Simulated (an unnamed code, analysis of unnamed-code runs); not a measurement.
# A hop of H in BaZrO3 (Pm-3m), charge +1, part 2 of 4

How high is the barrier when H changes place in BaZrO3 (Pm-3m)? The case: H turning about O, charge +1, in a cell of 80 host atoms with 1 H put in.

unnamed code; plane-wave PAW DFT, PBEsol; nudged elastic band between two relaxed defect structures at fixed charge in a uniform background.

So far: Set-up; Relaxation of the start point, charge +1.

### 3. Relaxation of the end point, charge +1

Level of this step: plane-wave PAW DFT, PBEsol; relaxation of all atoms of a defect supercell at fixed charge in a uniform background (unnamed code).

The end point is relaxed in the same cell and settings, so that the two energies compare. Atoms more than 3.2 Å from the middle of the hop start where the first relaxation left them, the nearer ones on or close to their ideal places, with small random displacements.

Contents of qp1_c80k1s.end/input.yaml:

```yaml
crystal:
  lattice:
    - [0.0, 8.36127347, 8.36127347]
    - [8.36127347, 0.0, 8.36127347]
    - [8.36127347, 8.36127347, 0.0]
  atoms:
    - { symbol: Ba, position: [-0.00160483, 0.0009214, 0.00130382] }
    - { symbol: Ba, position: [0.24709954, 0.24986372, 0.24883711] }
[... 1 atom line left out ...]
    - { symbol: Zr, position: [0.375, 0.375, 0.375] }
[... 7 atom lines left out ...]
    - { symbol: Ba, position: [0.25, 0.25, 0.75] }
[... 5 atom lines left out ...]
    - { symbol: O, position: [0.25, 0.25, 0.5] }
[... 21 atom lines left out ...]
    - { symbol: O, position: [0.25, 0.5, 0.5] }
[... 8 atom lines left out ...]
    - { symbol: O, position: [0.5, 0.25, 0.25] }
[... 1 atom line left out ...]
    - { symbol: Ba, position: [0.5, 0.0, 0.5] }
[... 1 atom line left out ...]
    - { symbol: Zr, position: [0.625, 0.125, 0.625] }
[... 1 atom line left out ...]
    - { symbol: O, position: [0.5, 0.25, 0.5] }
[... 3 atom lines left out ...]
    - { symbol: O, position: [0.4796115, 0.27083067, 0.72682904] }
[... 7 atom lines left out ...]
    - { symbol: O, position: [0.5, 0.5, 0.25] }
[... 3 atom lines left out ...]
    - { symbol: Ba, position: [0.5, 0.5, 0.5] }
[... 9 atom lines left out ...]
    - { symbol: H, position: [0.416068, 0.25, 0.5] }
total_charge: 1
basis:
  ecutwfc: 420
  xc_grid: 2
hamiltonian:
  xc: pbesol
kpoints:
  mp_grid: { grid: [1, 1, 1], shift: [0.25, 0.25, 0.25] }
scf:
  occupations: { method: fixed }
  max_iter: 120
output:
  forces: true
relax:
  f_tol: 0.02
  max_steps: 70
  random_displacement: { amplitude: 0.01, seed: 5481 }
```

The run is started by

```sh
$ dft run input.yaml --threads 8 --pin off --max-ram 14131MiB --backend cpu --events-out ev --progress --plain --runs-dir out
```

Numbers of over 12 decimals in the logs are rounded to 6 here.

The log of the run:

```text
[...]
Crystal: 81 atoms, lattice volume = 1169.088 Å³
Basis set: ecut = 420 eV, 22995 PW (Γ), exchange–correlation on 160×160×160 points (8 copies of the dense FFT grid, shifted against one another)
Bands: 401, of which v1, the nominal top of the filled ones, is band 320 counted from 1 (319 counted from 0)
Symmetry: 1 space group operations
k-points: 1
[...]
SCF iter   1: F=—  HF=-186951.210449 eV  |F-HF|=—  |Δ(HF+E_count)|=         —  Δρ=1.28e-2  dr2=1.76e0  ethr=1.77e-3  ⟨swp⟩=4.0  Hψ=1334  notcnv=0  defer=78
[...]
SCF iter   7: F=-186950.774040 eV  HF=-186950.774044 eV  |F-HF|=3.46e-6  |Δ(HF+E_count)|=   5.14e-6  Δρ=2.82e-5  dr2=7.41e-6  ethr=1.56e-9  ⟨swp⟩=5.0  Hψ=1543  notcnv=0
SCF 1 converged in 7 iterations: F = -186950.774040 eV  dr2 = 7.41e-6
[...]
--- Relaxed structure (14 steps of the walk, 11 accepted, 0 SCFs on fresh bases) ---
  F+E_penalty+E_count = -186954.03798716 eV   max|allowed force component| = 1.732e-2 eV/Å
  atoms:
    - { symbol: Ba, position: [-0.002723, 0.001978, 0.001150] }
    - { symbol: Ba, position: [0.247964, 0.250487, 0.247395] }
    [... 1 atom left out ...]
    - { symbol: Zr, position: [0.363726, 0.386441, 0.366273] }
[...]
- { symbol: Ba, position: [0.239089, 0.255642, 0.759645] }
[...]
- { symbol: O, position: [0.272591, 0.231676, 0.518338] }
[...]
- { symbol: O, position: [0.255561, 0.493163, 0.507463] }
[...]
- { symbol: O, position: [0.488984, 0.262504, 0.240692] }
    [... 3 atoms left out ...]
    - { symbol: Zr, position: [0.631924, 0.117901, 0.634729] }
    [... 1 atom left out ...]
    - { symbol: O, position: [0.514983, 0.253969, 0.483536] }
    [... 3 atoms left out ...]
    - { symbol: O, position: [0.491455, 0.258316, 0.742290] }
    [... 7 atoms left out ...]
    - { symbol: O, position: [0.485684, 0.511678, 0.241628] }
    [... 13 atoms left out ...]
    - { symbol: H, position: [0.450817, 0.200491, 0.545751] }
[key lines of the parts left out:]
SCF converged after 7 iterations
Free energy (F): -186954.037987 eV
Fermi energy:    9.692246 eV
```

Run time: 2.7 min. Hardware: 8 threads of Arm Neoverse V2, shared host; peak memory 2.5 GiB; 20 min of CPU time.

The steps of the relaxation:

```csv
step,energy less that of the first step (eV),largest force component (eV/Å)
1,0.0000,10.6050
2,-2.3689,2.2659
3,-2.9990,0.8470
4,-3.1187,0.6980
5,-3.1584,2.1673
6,-3.2080,0.2349
7,-3.1673,0.3949
8,-3.2343,0.0334
9,-3.2471,0.0707
10,-3.2611,0.0925
11,-3.2573,0.0931
12,-3.2632,0.0947
13,-3.2629,0.0456
14,-3.2639,0.0173
```

Relaxation steps 7, 11, 13 were tried and not accepted.

The atoms that moved most (Å, from the sites as typed, ahead of the random displacement):

```csv
atom,dx,dy,dz,length
H81,-0.030,0.673,-0.123,0.685
O18,0.001,0.342,0.036,0.344
O57,-0.013,-0.282,0.026,0.284
O26,-0.144,-0.011,-0.179,0.230
O59,0.026,0.228,-0.005,0.230
O56,-0.143,-0.011,-0.175,0.226
O16,-0.095,-0.009,-0.196,0.218
O36,-0.166,-0.011,-0.113,0.201
```

Neighbours of H81 at the end:

```csv
atom,distance (Å)
O55,0.986
O18,2.114
O57,2.154
Zr4,2.378
Zr53,2.404
Ba51,2.561
Ba12,2.603
O40,3.000
O59,3.022
```

Numbers from this step:

- free energy: -186954.0380 eV
- r.m.s. move of the farther half of the atoms: 0.1316 Å
- largest move from the ideal geometry of this structure, a common shift of the far atoms taken out: 0.7062 Å

The relaxation gained 3.264 eV and ended with a largest force component of 0.017 eV/Å. The end lies within 1 meV of the start.

(Continued in part 3 of 4.)

[Logs are printed without paths, hosts, clocks, repeated set-up lines and the standing remarks that a program may print on its own settings, such as how far it seeks lower states.]

[Hosts, paths, dates, database ids (printed as entryN), source tags and the programs' standing remarks are cut or masked in the printed files.]
